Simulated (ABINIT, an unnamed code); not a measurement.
# Converging GW for Rb3Sb (Fm-3m) in ABINIT

What does each rung of G0W0 on Rb3Sb (Fm-3m) cost, and what does it buy?

Main program and level: ABINIT 10.8.3; LDA and many-body steps on it, plane waves.

## 1. The structure

Symmetry: Fm-3m, No. 225, cubic system. The conventional cell has a = 8.863 Å, b = 8.863 Å, c = 8.863 Å, α = 90.00°, β = 90.00°, γ = 90.00°. Nearest to Rb lie 8 Rb at 3.84 Å. Nearest to Rb lie 4 Rb at 3.84 Å and 4 Sb at 3.84 Å. Sb has 8 Rb at 3.84 Å nearest. Farther neighbours are not listed.

The cell and positions are those that the Materials Project relaxed with its own functionals (PBE, PBE+U or r2SCAN), kept fixed. Spin-orbit coupling is left out unless a step names it.

## 2. Empty states on the mesh, 2×2×2 mesh, 333 bands

This step: ABINIT 10.8.3; DFT, LDA, plane waves, norm-conserving pseudopotentials.

The sums over transitions need many empty states on a uniform mesh; this step solves for them.

File run.abi:

```
acell 3*1.0 Angstrom
rprim 
  0.000000000000 4.431586290100 4.431586290100
  4.431586290100 0.000000000000 4.431586290100
  4.431586290100 4.431586290100 0.000000000000
ntypat 2
znucl 37 51
natom 4
typat 1 1 1 2
xred 
  0.000000000000 0.000000000000 0.000000000000
  0.750000000000 0.750000000000 0.750000000000
  0.250000000000 0.250000000000 0.250000000000
  0.500000000000 0.500000000000 0.500000000000
pp_dirpath "pseudos"
pseudos "Rb.upf, Sb.upf"
ecut 36
ngkpt 2 2 2
nshiftk 1
shiftk 0 0 0
kptopt 1
chksymbreak 0
iscf -2
irdden 1
istwfk *1
nband 333
nbdbuf 30
tolwfr 1e-09
nstep 60
prtvol 0
indata_prefix "in"
outdata_prefix "out"
tmpdata_prefix "tmp"
```

Command:

```bash
> OMP_NUM_THREADS=1 mpirun -n 4 abinit run.abi > log
```

Numbers of over 12 decimals in the logs are rounded to 6 here.

Output:

```text
.Version 10.8.3 of ABINIT. v10.8.2 released Aug 2026.

 Symmetries : space group Fm -3 m (#225); Bravais cF (face-center cubic)
[... echo of the input left out ...]
== DATASET  1 ==================================================================
-   mpi_nproc: 4, omp_nthreads: 1 (-1 if OMP is not activated)
-    --> not optimal distribution: autoparal keyword recommended in input file <--

--- !DatasetInfo
iteration_state: {dtset: 1, }
dimensions: {natom: 4, nkpt: 3, mband: 333, nsppol: 1, nspinor: 1, nspden: 1, mpw: 12150, }
cutoff_energies: {ecut:  36.0, pawecutdg:  -1.0, }
[...]
2.81208    2.81208    2.81208    2.81213    2.81213    2.81213    2.81492    2.81762
   2.81762    2.81762    2.81992    2.81992    2.81992    2.84023    2.87428    2.87429
   2.87440    2.88439    2.88537    2.91652    2.91757
 prteigrs : prtvol=0 or 1, do not print more k-points.

== END DATASET(S) ==============================================================
================================================================================

 -outvars: echo values of variables after computation  --------
            nband         333
             nkpt           3
          spgroup         225
 [... the other variables as echoed above ...]

 Calculation completed.
```

It took 5.5 min on 4 MPI ranks of Arm Neoverse V1, shared host; peak memory 0.64 GiB.

Numbers from this step:

| Item | Value |
| --- | --- |
| gap | 0.2740 eV |
| k of the valence top | 0.5, 0.5, 0 |
| k of the conduction bottom | 0, 0, 0 |
| least direct gap | 0.4400 eV |
| k points computed | 3 |
| lowest point of the top converged band, above the valence top | 72.6555 eV |

On this mesh the gap is 0.274 eV.

The density comes from a self-consistent run that is not shown.

## 3. Screening, 2×2×2 mesh, 56 bands, screening to 62.6 eV

The RPA dielectric matrix is built and inverted for each q.

This step: RPA screening on LDA, plane waves, norm-conserving pseudopotentials.

Changes to run.abi since step 2:

```diff
@@ -22,10 +22,11 @@
 chksymbreak 0
-iscf -2
-irdden 1
 istwfk *1
-nband 333
-nbdbuf 30
-tolwfr 1e-09
-nstep 60
-prtvol 0
+occopt 1
+irdwfk 1
+optdriver 3
+nband 56
+ecuteps 2.3
+inclvkb 2
+awtr 1
+symchi 1
 indata_prefix "in"
```

Output:

```text
.Version 10.8.3 of ABINIT. v10.8.2 released Aug 2026.

 Symmetries : space group Fm -3 m (#225); Bravais cF (face-center cubic)
[... echo of the input left out ...]
== DATASET  1 ==================================================================
-   mpi_nproc: 4, omp_nthreads: 1 (-1 if OMP is not activated)

--- !DatasetInfo
iteration_state: {dtset: 1, }
dimensions: {natom: 4, nkpt: 3, mband: 56, nsppol: 1, nspinor: 1, nspden: 1, mpw: 12150, }
cutoff_energies: {ecut:  36.0, pawecutdg:  -1.0, }
electrons: {nelect:   4.20000000E+01, charge:   0.00000000E+00, occopt:   1.00000000E+00, tsmear:   1.00000000E-02, }

 SCREENING: Calculation of the susceptibility and dielectric matrices

 Based on a program developped by R.W. Godby, V. Olevano, G. Onida, and L. Reining.
 Incorporated in ABINIT by V. Olevano, G.-M. Rignanese, and M. Torrent.
.Using double precision arithmetic ; gwpc =  8

[... cell and pseudopotentials left out ...]
--------------------------------------------------------------------------------

 ==== K-mesh for the wavefunctions ====
 Number of points in the irreducible wedge :     3
[... list of points left out ...]
 Together with 48 symmetry operations and time-reversal symmetry
 yields     8 points in the full Brillouin Zone.

 ==== Q-mesh for the screening function ====
 Number of points in the irreducible wedge :     3
[... list of points left out ...]
 Together with 48 symmetry operations and time-reversal symmetry
 yields     8 points in the full Brillouin Zone.

 setmesh: FFT mesh size selected  =    40x   40x   40
          total number of points  =        64000

 vcoul_init : cutoff-mode = AUXILIARY_FUNCTION
 q-points for optical limit:   1
     1)      0.000010    0.000020    0.000030

- screening: taking advantage of time-reversal symmetry
- Maximum band index for partially occupied states nbvw = 21
- Remaining bands to be divided among processors   nbcw = 35
- Number of bands treated by each node ~8

 Number of electrons calculated from density =   42.0000; Expected =   42.0000
 average of density, n =  0.035756
 r_s =    1.8830
 omega_plasma =   18.2401 [eV]

 calculating chi0 at frequencies [eV] :
  1    0.000000E+00    0.000000E+00
  2    0.000000E+00    1.824014E+01

--------------------------------------------------------------------------------
  q-point number  1        q = ( 0.000000, 0.000000, 0.000000) [r.l.u.]
--------------------------------------------------------------------------------
[... chi0 elements left out ...]
 For q-point:  0.000010 0.000020 0.000030
  dielectric constant = 133.8137
  dielectric constant without local fields = 160.6191

  Average fulfillment of the sum rule on Im[epsilon] for q-point    1 :     38.88  [%]
[... wings left out ...]
  q-point number  2        q = ( 0.500000, 0.000000, 0.000000) [r.l.u.]
--------------------------------------------------------------------------------
[... chi0 elements left out ...]
  Average fulfillment of the sum rule on Im[epsilon] for q-point    2 :     49.44  [%]

 [... 1 further q-points ...]
```

Wall time 9.5 s (4 MPI ranks); peak memory 0.99 GiB; 38 s of CPU time.

Numbers from this step:

- ε∞ with local fields, on this mesh, along the program's q direction: 133.8
- the same without local fields: 160.6
- plasma frequency: 18.24 eV
- plane waves in the screening matrix: 181

Local fields lower ε∞ by 17 %. The value itself is an artefact of the mesh, where one narrow direct gap carries too much weight.

## 4. 56 bands, 62.6 eV

The self-energy is evaluated for the states that the input lists, and the levels follow from it, in one-shot runs by the linearised quasiparticle equation.

This step: G0W0 on LDA, plane waves, norm-conserving pseudopotentials.

Changes to run.abi since step 3:

```diff
@@ -25,8 +25,17 @@
 irdwfk 1
-optdriver 3
+optdriver 4
 nband 56
+gwcalctyp 0
+ecutsigx 36
+symsigma 1
+nkptgw 2
+kptgw 
+  0.5000000000 0.5000000000 0.0000000000
+  0.0000000000 0.0000000000 0.0000000000
+bdgw 
+  20 23
+  19 24
 ecuteps 2.3
-inclvkb 2
-awtr 1
-symchi 1
+irdscr 1
+ppmodel 1
 indata_prefix "in"
```

Output:

```text
.Version 10.8.3 of ABINIT. v10.8.2 released Aug 2026.

 Symmetries : space group Fm -3 m (#225); Bravais cF (face-center cubic)
[... echo of the input left out ...]
== DATASET  1 ==================================================================
-   mpi_nproc: 4, omp_nthreads: 1 (-1 if OMP is not activated)

--- !DatasetInfo
iteration_state: {dtset: 1, }
dimensions: {natom: 4, nkpt: 3, mband: 56, nsppol: 1, nspinor: 1, nspden: 1, mpw: 12150, }
cutoff_energies: {ecut:  36.0, pawecutdg:  -1.0, }
electrons: {nelect:   4.20000000E+01, charge:   0.00000000E+00, occopt:   1.00000000E+00, tsmear:   1.00000000E-02, }

 SIGMA: Calculation of the GW corrections

 Based on a program developped by R.W. Godby, V. Olevano, G. Onida, and L. Reining.
 Incorporated in ABINIT by V. Olevano, G.-M. Rignanese, and M. Torrent.
.Using double precision arithmetic ; gwpc =  8

[... cell and pseudopotentials left out ...]
--------------------------------------------------------------------------------

 ==== K-mesh for the wavefunctions ====
 Number of points in the irreducible wedge :     3
[... list of points left out ...]
 Together with 48 symmetry operations and time-reversal symmetry
 yields     8 points in the full Brillouin Zone.

 ==== Q-mesh for screening function ====
 Number of points in the irreducible wedge :     3
[... list of points left out ...]
 Together with 48 symmetry operations and time-reversal symmetry
 yields     8 points in the full Brillouin Zone.

 vcoul_init : cutoff-mode = AUXILIARY_FUNCTION
 q-points for optical limit:   1
     1)      0.000010    0.000020    0.000030
 setmesh: FFT mesh size selected  =    64x   64x   64
          total number of points  =       262144

 Number of electrons calculated from density =   42.0000; Expected =   42.0000
 average of density, n =  0.035756
 r_s =    1.8830
 omega_plasma =   18.2401 [eV]

 === KS Band Gaps ===
  >>>> For spin  1
   Minimum direct gap =   0.4399 [eV], located at k-point      :   0.0000  0.0000  0.0000
   Fundamental gap    =   0.2740 [eV], Top of valence bands at :   0.5000  0.5000  0.0000
                                       Bottom of conduction at :   0.0000  0.0000  0.0000
 SIGMA fundamental parameters:
 PLASMON POLE MODEL  1
 number of plane-waves for SigmaX                12039
 number of plane-waves for SigmaC and W            181
 number of plane-waves for wavefunctions         12039
 number of bands                                    56
 number of independent spin polarizations            1
 number of spinorial components                      1
 number of k-points in IBZ                           3
 number of q-points in IBZ                           3
 number of symmetry operations                      48
 number of k-points in BZ                            8
 number of q-points in BZ                            8
 number of frequencies for dSigma/dE                 9
 frequency step for dSigma/dE [eV]                0.25
 number of omega for Sigma on real axis              0
 max omega for Sigma on real axis  [eV]           0.00
 zcut for avoiding poles [eV]                     0.10

 EPSILON^-1 parameters (SCR file):
 dimension of the eps^-1 matrix on file            181
 dimension of the eps^-1 matrix used               181
 number of plane-waves for wavefunctions         12039
 number of bands                                    56
 number of q-points in IBZ                           3
 number of frequencies                               2
 number of real frequencies                          1
 number of imag frequencies                          1

 matrix elements of self-energy operator (all in [eV])

 Perturbative Calculation

--- !SelfEnergy_ee
iteration_state: {dtset: 1, }
kpoint     : [   0.500,    0.500,    0.000, ]
spin       : 1
KS_gap     :    1.339
QP_gap     :    2.127
Delta_QP_KS:    0.788
data: !SigmaeeData |
     Band     E0 <VxcDFT>   SigX SigC(E0)      Z dSigC/dE  Sig(E)    E-E0       E
       20   1.901  -9.889 -11.742   2.052   0.774  -0.291  -9.735   0.154   2.055
       21   1.901  -9.889 -11.742   2.052   0.774  -0.291  -9.735   0.154   2.055
       22   3.240  -7.488  -3.401  -2.907   0.799  -0.252  -6.546   0.942   4.182
       23   3.499  -7.407  -3.172  -2.959   0.799  -0.252  -6.388   1.019   4.518

--- !SelfEnergy_ee
iteration_state: {dtset: 1, }
kpoint     : [   0.000,    0.000,    0.000, ]
spin       : 1
KS_gap     :    0.440
QP_gap     :    1.190
Delta_QP_KS:    0.750
data: !SigmaeeData |
     Band     E0 <VxcDFT>   SigX SigC(E0)      Z dSigC/dE  Sig(E)    E-E0       E
       19   1.736  -9.612 -11.380   1.997   0.775  -0.290  -9.434   0.178   1.913
       20   1.736  -9.612 -11.380   1.997   0.775  -0.290  -9.434   0.178   1.913
       21   1.736  -9.612 -11.380   1.997   0.775  -0.290  -9.434   0.178   1.913
       22   2.175  -7.917  -3.987  -2.767   0.797  -0.254  -6.989   0.928   3.103
       23   4.071  -7.505  -3.289  -2.863   0.800  -0.250  -6.422   1.083   5.154
       24   4.071  -7.505  -3.289  -2.863   0.800  -0.250  -6.422   1.083   5.154

== END DATASET(S) ==============================================================
================================================================================

 -outvars: echo values of variables after computation  --------
           etotal      0.0000000000E+00
            nband          56
             nkpt           3
          spgroup         225
 [... the other variables as echoed above ...]

 Calculation completed.
```

It took 5.7 s on 4 MPI ranks; peak memory 0.58 GiB.

This step gave:

* G0W0 gap on the points computed: 1.048 eV
* starting gap on the mesh: 0.2740 eV
* k of the valence top: 0.5, 0.5, 0
* k of the conduction bottom: 0, 0, 0
* Z at the valence top: 0.774
* Z at the conduction bottom: 0.797
* least direct G0W0 gap on the computed points: 1.190 eV

The gap on the mesh goes from 0.27 eV to 1.05 eV, a correction of +0.77 eV.

## 5. Screening, 2×2×2 mesh, 136 bands, screening to 114.3 eV

This step: RPA screening on LDA, plane waves, norm-conserving pseudopotentials.

Changes to run.abi since step 4:

```diff
@@ -25,17 +25,8 @@
 irdwfk 1
-optdriver 4
-nband 56
-gwcalctyp 0
-ecutsigx 36
-symsigma 1
-nkptgw 2
-kptgw 
-  0.5000000000 0.5000000000 0.0000000000
-  0.0000000000 0.0000000000 0.0000000000
-bdgw 
-  20 23
-  19 24
-ecuteps 2.3
-irdscr 1
-ppmodel 1
+optdriver 3
+nband 136
+ecuteps 4.2
+inclvkb 2
+awtr 1
+symchi 1
 indata_prefix "in"
```

Output:

```text
.Version 10.8.3 of ABINIT. v10.8.2 released Aug 2026.

 Symmetries : space group Fm -3 m (#225); Bravais cF (face-center cubic)
[... echo of the input left out ...]
== DATASET  1 ==================================================================
-   mpi_nproc: 4, omp_nthreads: 1 (-1 if OMP is not activated)

--- !DatasetInfo
iteration_state: {dtset: 1, }
dimensions: {natom: 4, nkpt: 3, mband: 136, nsppol: 1, nspinor: 1, nspden: 1, mpw: 12150, }
cutoff_energies: {ecut:  36.0, pawecutdg:  -1.0, }
electrons: {nelect:   4.20000000E+01, charge:   0.00000000E+00, occopt:   1.00000000E+00, tsmear:   1.00000000E-02, }

 SCREENING: Calculation of the susceptibility and dielectric matrices

 Based on a program developped by R.W. Godby, V. Olevano, G. Onida, and L. Reining.
 Incorporated in ABINIT by V. Olevano, G.-M. Rignanese, and M. Torrent.
.Using double precision arithmetic ; gwpc =  8

[... cell and pseudopotentials left out ...]
--------------------------------------------------------------------------------

 ==== K-mesh for the wavefunctions ====
 Number of points in the irreducible wedge :     3
[... list of points left out ...]
 Together with 48 symmetry operations and time-reversal symmetry
 yields     8 points in the full Brillouin Zone.

 ==== Q-mesh for the screening function ====
 Number of points in the irreducible wedge :     3
[... list of points left out ...]
 Together with 48 symmetry operations and time-reversal symmetry
 yields     8 points in the full Brillouin Zone.

 setmesh: FFT mesh size selected  =    45x   45x   45
          total number of points  =        91125

 vcoul_init : cutoff-mode = AUXILIARY_FUNCTION
 q-points for optical limit:   1
     1)      0.000010    0.000020    0.000030

- screening: taking advantage of time-reversal symmetry
- Maximum band index for partially occupied states nbvw = 21
- Remaining bands to be divided among processors   nbcw = 115
- Number of bands treated by each node ~28

 Number of electrons calculated from density =   42.0000; Expected =   42.0000
 average of density, n =  0.035756
 r_s =    1.8830
 omega_plasma =   18.2401 [eV]

 calculating chi0 at frequencies [eV] :
  1    0.000000E+00    0.000000E+00
  2    0.000000E+00    1.824014E+01

--------------------------------------------------------------------------------
  q-point number  1        q = ( 0.000000, 0.000000, 0.000000) [r.l.u.]
--------------------------------------------------------------------------------
[... chi0 elements left out ...]
 For q-point:  0.000010 0.000020 0.000030
  dielectric constant = 135.5645
  dielectric constant without local fields = 160.6584

  Average fulfillment of the sum rule on Im[epsilon] for q-point    1 :     66.73  [%]
[... wings left out ...]
  q-point number  2        q = ( 0.500000, 0.000000, 0.000000) [r.l.u.]
--------------------------------------------------------------------------------
[... chi0 elements left out ...]
  Average fulfillment of the sum rule on Im[epsilon] for q-point    2 :     73.04  [%]

 [... 1 further q-points ...]
```

It took 31 s on 4 MPI ranks; peak memory 1.6 GiB.

This step gave:

```
ε∞ with local fields, on this mesh, along the program's q direction : 135.6
the same without local fields                                       : 160.7
plasma frequency                                                    : 18.24 eV
plane waves in the screening matrix                                 : 531
```

(Continued in part 2 of 2.)

[Paths, hosts, dates, memory and timing lines, banners, echoed tables and standing remarks are left out of the program output.]

[Logs are printed without paths, hosts, clocks, repeated set-up lines and the standing remarks that a program may print on its own settings, such as how far it seeks lower states.]

[Runs of the session that timed out or met a known fault of the program may be left out.]

[Hosts, paths, dates, database ids (printed as entryN), source tags and the programs' standing remarks are cut or masked in the printed files.]

[G0W0 gaps are taken among the corrected bands and points alone; a level outside them can change the order at an edge.]

[Where the unnamed code stands beside ABINIT at settings called matched, ABINIT's density can come from a denser mesh and the files from another edition; pairs whose starting gaps differed by over 0.03 eV were left out, so agreement reads better than it is.]
